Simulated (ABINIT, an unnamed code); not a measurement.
# Converging GW for PbI2 (P-3m1) in ABINIT

Wanted: a converged G0W0 gap of PbI2 (P-3m1), or an estimate of the limit.

Main program and level: ABINIT 10.8.3; PBE and many-body steps on it, plane waves.

Report form: the programs' logs are mostly left out.

## 1. The starting structure

It takes space group P-3m1 (No. 164, trigonal). The conventional cell has a = 4.555 Å, b = 4.555 Å, c = 6.977 Å, α = 90.00°, β = 90.00°, γ = 120.00°. Pb has 6 I at 3.21 Å nearest. I has 3 Pb at 3.21 Å nearest. Farther neighbours and most contacts between anions are not listed.

The cell and positions come from the Crystallography Open Database and are kept as given unless a step says otherwise. Spin-orbit coupling is left out unless a step names it.

## 2. Empty states on the mesh, 3×3×2 mesh, 261 bands

This step: ABINIT 10.8.3; DFT, PBE, plane waves, norm-conserving pseudopotentials.

The sums over transitions need many empty states on a uniform mesh; this step solves for them.

Contents of run.abi:

```
acell 3*1.0 Angstrom
rprim 
  4.554999999978 0.000000000005 0.000000000000
  -2.277499999993 3.944745714217 0.000000000000
  0.000000000000 0.000000000000 6.977000000000
ntypat 2
znucl 82 53
natom 3
typat 1 2 2
xred 
  0.000000000000 0.000000000000 0.000000000000
  0.333333333333 0.666666666667 0.265000000000
  0.666666666667 0.333333333333 0.735000000000
pp_dirpath "pseudos"
pseudos "Pb.upf, I.upf"
ecut 34
ngkpt 3 3 2
nshiftk 1
shiftk 0 0 0
kptopt 1
chksymbreak 0
iscf -2
irdden 1
istwfk *1
nband 261
nbdbuf 22
tolwfr 1e-09
nstep 60
prtvol 0
indata_prefix "in"
outdata_prefix "out"
tmpdata_prefix "tmp"
```

Command:

```sh
> OMP_NUM_THREADS=1 mpirun -n 4 abinit run.abi > log
```

Run time: 5.6 min. Hardware: 4 MPI ranks of Intel Xeon 6975P-C (Granite Rapids), shared host; peak memory 0.6 GiB; 22 min of CPU time.

This step gave:

| Quantity | Value |
| --- | --- |
| gap | 2.233 eV |
| k of the valence top | 0, 0, 0.5 |
| k of the conduction bottom | 0, 0, 0.5 |
| least direct gap | 2.233 eV |
| k points computed | 6 |
| lowest point of the top converged band, above the valence top | 71.2421 eV |

On this mesh the gap is 2.233 eV.

The density comes from a self-consistent run that is not shown.

## 3. Screening, 3×3×2 mesh, 61 bands, screening to 62.6 eV

The RPA dielectric matrix is built and inverted for each q.

This step: RPA screening on PBE, plane waves, norm-conserving pseudopotentials.

Changes to run.abi since step 2:

```diff
@@ -21,10 +21,11 @@
 chksymbreak 0
-iscf -2
-irdden 1
 istwfk *1
-nband 261
-nbdbuf 22
-tolwfr 1e-09
-nstep 60
-prtvol 0
+occopt 1
+irdwfk 1
+optdriver 3
+nband 61
+ecuteps 2.3
+inclvkb 2
+awtr 1
+symchi 1
 indata_prefix "in"
```

It took 23 s on 4 MPI ranks; peak memory 1.1 GiB; 89 s of CPU time.

Numbers from this step:

| Item | Value |
| --- | --- |
| ε∞ with local fields, on this mesh, along the program's q direction | 6.056 |
| the same without local fields | 7.423 |
| plasma frequency | 28.14 eV |
| plane waves in the screening matrix | 135 |

Local fields lower ε∞ by 18 %. On a Γ-centred mesh this coarse the value itself is usually too large, while a short band sum pulls it down.

## 4. 61 bands, 62.6 eV

The self-energy is evaluated for the states that the input lists, and the levels follow from it, in one-shot runs by the linearised quasiparticle equation.

This step: G0W0 on PBE, plane waves, norm-conserving pseudopotentials.

Changes to run.abi since step 3:

```diff
@@ -24,8 +24,17 @@
 irdwfk 1
-optdriver 3
+optdriver 4
 nband 61
+gwcalctyp 0
+ecutsigx 34
+symsigma 1
+nkptgw 2
+kptgw 
+  0.0000000000 0.0000000000 0.5000000000
+  0.0000000000 0.0000000000 0.0000000000
+bdgw 
+  34 39
+  34 39
 ecuteps 2.3
-inclvkb 2
-awtr 1
-symchi 1
+irdscr 1
+ppmodel 1
 indata_prefix "in"
```

It took 5.5 s on 4 MPI ranks; peak memory 1 GiB; 21 s of CPU time.

Numbers from this step:

```yaml
g0w0_gap_on_the_points_computed: 2.917 eV
starting_gap_on_the_mesh: 2.233 eV
k_of_the_valence_top: 0, 0, 0.5
k_of_the_conduction_bottom: 0, 0, 0.5
z_at_the_valence_top: 0.805
z_at_the_conduction_bottom: 0.826
least_direct_g0w0_gap_on_the_computed_points: 2.917 eV
```

The gap on the mesh goes from 2.23 eV to 2.92 eV, a correction of +0.68 eV.

## 5. Screening, 3×3×2 mesh, 119 bands, screening to 114.3 eV

This step: RPA screening on PBE, plane waves, norm-conserving pseudopotentials.

Changes to run.abi since step 4:

```diff
@@ -24,17 +24,8 @@
 irdwfk 1
-optdriver 4
-nband 61
-gwcalctyp 0
-ecutsigx 34
-symsigma 1
-nkptgw 2
-kptgw 
-  0.0000000000 0.0000000000 0.5000000000
-  0.0000000000 0.0000000000 0.0000000000
-bdgw 
-  34 39
-  34 39
-ecuteps 2.3
-irdscr 1
-ppmodel 1
+optdriver 3
+nband 119
+ecuteps 4.2
+inclvkb 2
+awtr 1
+symchi 1
 indata_prefix "in"
```

Wall time 65 s (4 MPI ranks); peak memory 1.4 GiB.

Numbers from this step:

```
ε∞ with local fields, on this mesh, along the program's q direction : 6.076
the same without local fields                                       : 7.529
plasma frequency                                                    : 28.14 eV
plane waves in the screening matrix                                 : 313
```

## 6. 119 bands, 114.3 eV

This step: G0W0 on PBE, plane waves, norm-conserving pseudopotentials.

Changes to run.abi since step 5:

```diff
@@ -24,8 +24,17 @@
 irdwfk 1
-optdriver 3
+optdriver 4
 nband 119
+gwcalctyp 0
+ecutsigx 34
+symsigma 1
+nkptgw 2
+kptgw 
+  0.0000000000 0.0000000000 0.5000000000
+  0.0000000000 0.0000000000 0.0000000000
+bdgw 
+  34 39
+  34 39
 ecuteps 4.2
-inclvkb 2
-awtr 1
-symchi 1
+irdscr 1
+ppmodel 1
 indata_prefix "in"
```

Wall time 12 s (4 MPI ranks); peak memory 1.2 GiB; 48 s of CPU time.

This step gave:

```
G0W0 gap on the points computed              : 2.990 eV
starting gap on the mesh                     : 2.233 eV
k of the valence top                         : 0, 0, 0.5
k of the conduction bottom                   : 0, 0, 0.5
Z at the valence top                         : 0.805
Z at the conduction bottom                   : 0.827
least direct G0W0 gap on the computed points : 2.990 eV
```

Against G0W0 in ABINIT (3×3×2 mesh, 61 bands, screening to 62.6 eV, Godby-Needs plasmon pole), the gap moves by +0.073 eV.

## 7. Screening, 3×3×2 mesh, 239 bands, screening to 176.9 eV

This step: RPA screening on PBE, plane waves, norm-conserving pseudopotentials.

Changes to run.abi since step 6:

```diff
@@ -24,17 +24,8 @@
 irdwfk 1
-optdriver 4
-nband 119
-gwcalctyp 0
-ecutsigx 34
-symsigma 1
-nkptgw 2
-kptgw 
-  0.0000000000 0.0000000000 0.5000000000
-  0.0000000000 0.0000000000 0.0000000000
-bdgw 
-  34 39
-  34 39
-ecuteps 4.2
-irdscr 1
-ppmodel 1
+optdriver 3
+nband 239
+ecuteps 6.5
+inclvkb 2
+awtr 1
+symchi 1
 indata_prefix "in"
```

It took 3.4 min on 4 MPI ranks; peak memory 2.2 GiB; 14 min of CPU time.

This step gave:

* ε∞ with local fields, on this mesh, along the program's q direction: 6.082
* the same without local fields: 7.552
* plasma frequency: 28.14 eV
* plane waves in the screening matrix: 651

## 8. 239 bands, 176.9 eV

This step: G0W0 on PBE, plane waves, norm-conserving pseudopotentials.

Changes to run.abi since step 7:

```diff
@@ -24,8 +24,17 @@
 irdwfk 1
-optdriver 3
+optdriver 4
 nband 239
+gwcalctyp 0
+ecutsigx 34
+symsigma 1
+nkptgw 2
+kptgw 
+  0.0000000000 0.0000000000 0.5000000000
+  0.0000000000 0.0000000000 0.0000000000
+bdgw 
+  34 39
+  34 39
 ecuteps 6.5
-inclvkb 2
-awtr 1
-symchi 1
+irdscr 1
+ppmodel 1
 indata_prefix "in"
```

The job ended after 80 s (4 MPI ranks; peak memory 2.2 GiB; 5.3 min of CPU time).

Numbers from this step:

```yaml
g0w0_gap_on_the_points_computed: 3.074 eV
starting_gap_on_the_mesh: 2.233 eV
k_of_the_valence_top: 0, 0, 0.5
k_of_the_conduction_bottom: 0, 0, 0.5
least_direct_g0w0_gap_on_the_computed_points: 3.074 eV
```

Against G0W0 in ABINIT (3×3×2 mesh, 119 bands, screening to 114.3 eV, Godby-Needs plasmon pole), the gap moves by +0.084 eV.

## 9. Side by side

Times are wall times on 4 MPI ranks of Intel Xeon 6975P-C (Granite Rapids), shared host, good to a factor of about two. A run's time includes the screening step that it read.

| run | mesh | bands | screening cutoff (eV) | DFT gap (eV) | gap on the mesh (eV) | direct (eV) | ε∞ used | time |
| --- | --- | --- | --- | --- | --- | --- | --- | --- |
| 61 bands, 62.6 eV | 3×3×2 | 61 | 62.6 | 2.233 | 2.917 | 2.917 | 6.06 | 28 s |
| 119 bands, 114.3 eV | 3×3×2 | 119 | 114.3 | 2.233 | 2.990 | 2.990 | 6.08 | 77 s |
| 239 bands, 176.9 eV | 3×3×2 | 239 | 176.9 | 2.233 | 3.074 | 3.074 | 6.08 | 4.8 min |

## 10. What came out

| Item | Value |
| --- | --- |
| 61 bands, 62.6 eV | 2.917 eV |
| 119 bands, 114.3 eV | 2.990 eV |
| 239 bands, 176.9 eV | 3.074 eV |
| known limits | not at the basis limit; no spin-orbit coupling; coarse k mesh |

From the first rung to the last the gap moves by +0.16 eV for 10 times the time. The steps are not yet shrinking, so no limit is drawn. In the G0W0 runs levels were corrected at 2 k points alone, so a gap called «on the mesh» is the least over those, and an edge elsewhere would be missed. The 3×3×2 mesh is coarse for this cell, which bears on the long-range parts of exchange and screening. Where an edge is built on 6p states of lead, bismuth or thallium, scalar-relativistic gaps usually stand too wide, by a few tenths to over one eV. The many-body steps are scalar-relativistic: spin-orbit coupling is not in them.

[Paths, hosts, dates, memory and timing lines, banners, echoed tables and standing remarks are left out of the program output.]

[Logs are printed without paths, hosts, clocks, repeated set-up lines and the standing remarks that a program may print on its own settings, such as how far it seeks lower states.]

[Runs of the session that timed out or met a known fault of the program may be left out.]

[Hosts, paths, dates, database ids (printed as entryN), source tags and the programs' standing remarks are cut or masked in the printed files.]

[G0W0 gaps are taken among the corrected bands and points alone; a level outside them can change the order at an edge.]

[Where the unnamed code stands beside ABINIT at settings called matched, ABINIT's density can come from a denser mesh and the files from another edition; pairs whose starting gaps differed by over 0.03 eV were left out, so agreement reads better than it is.]
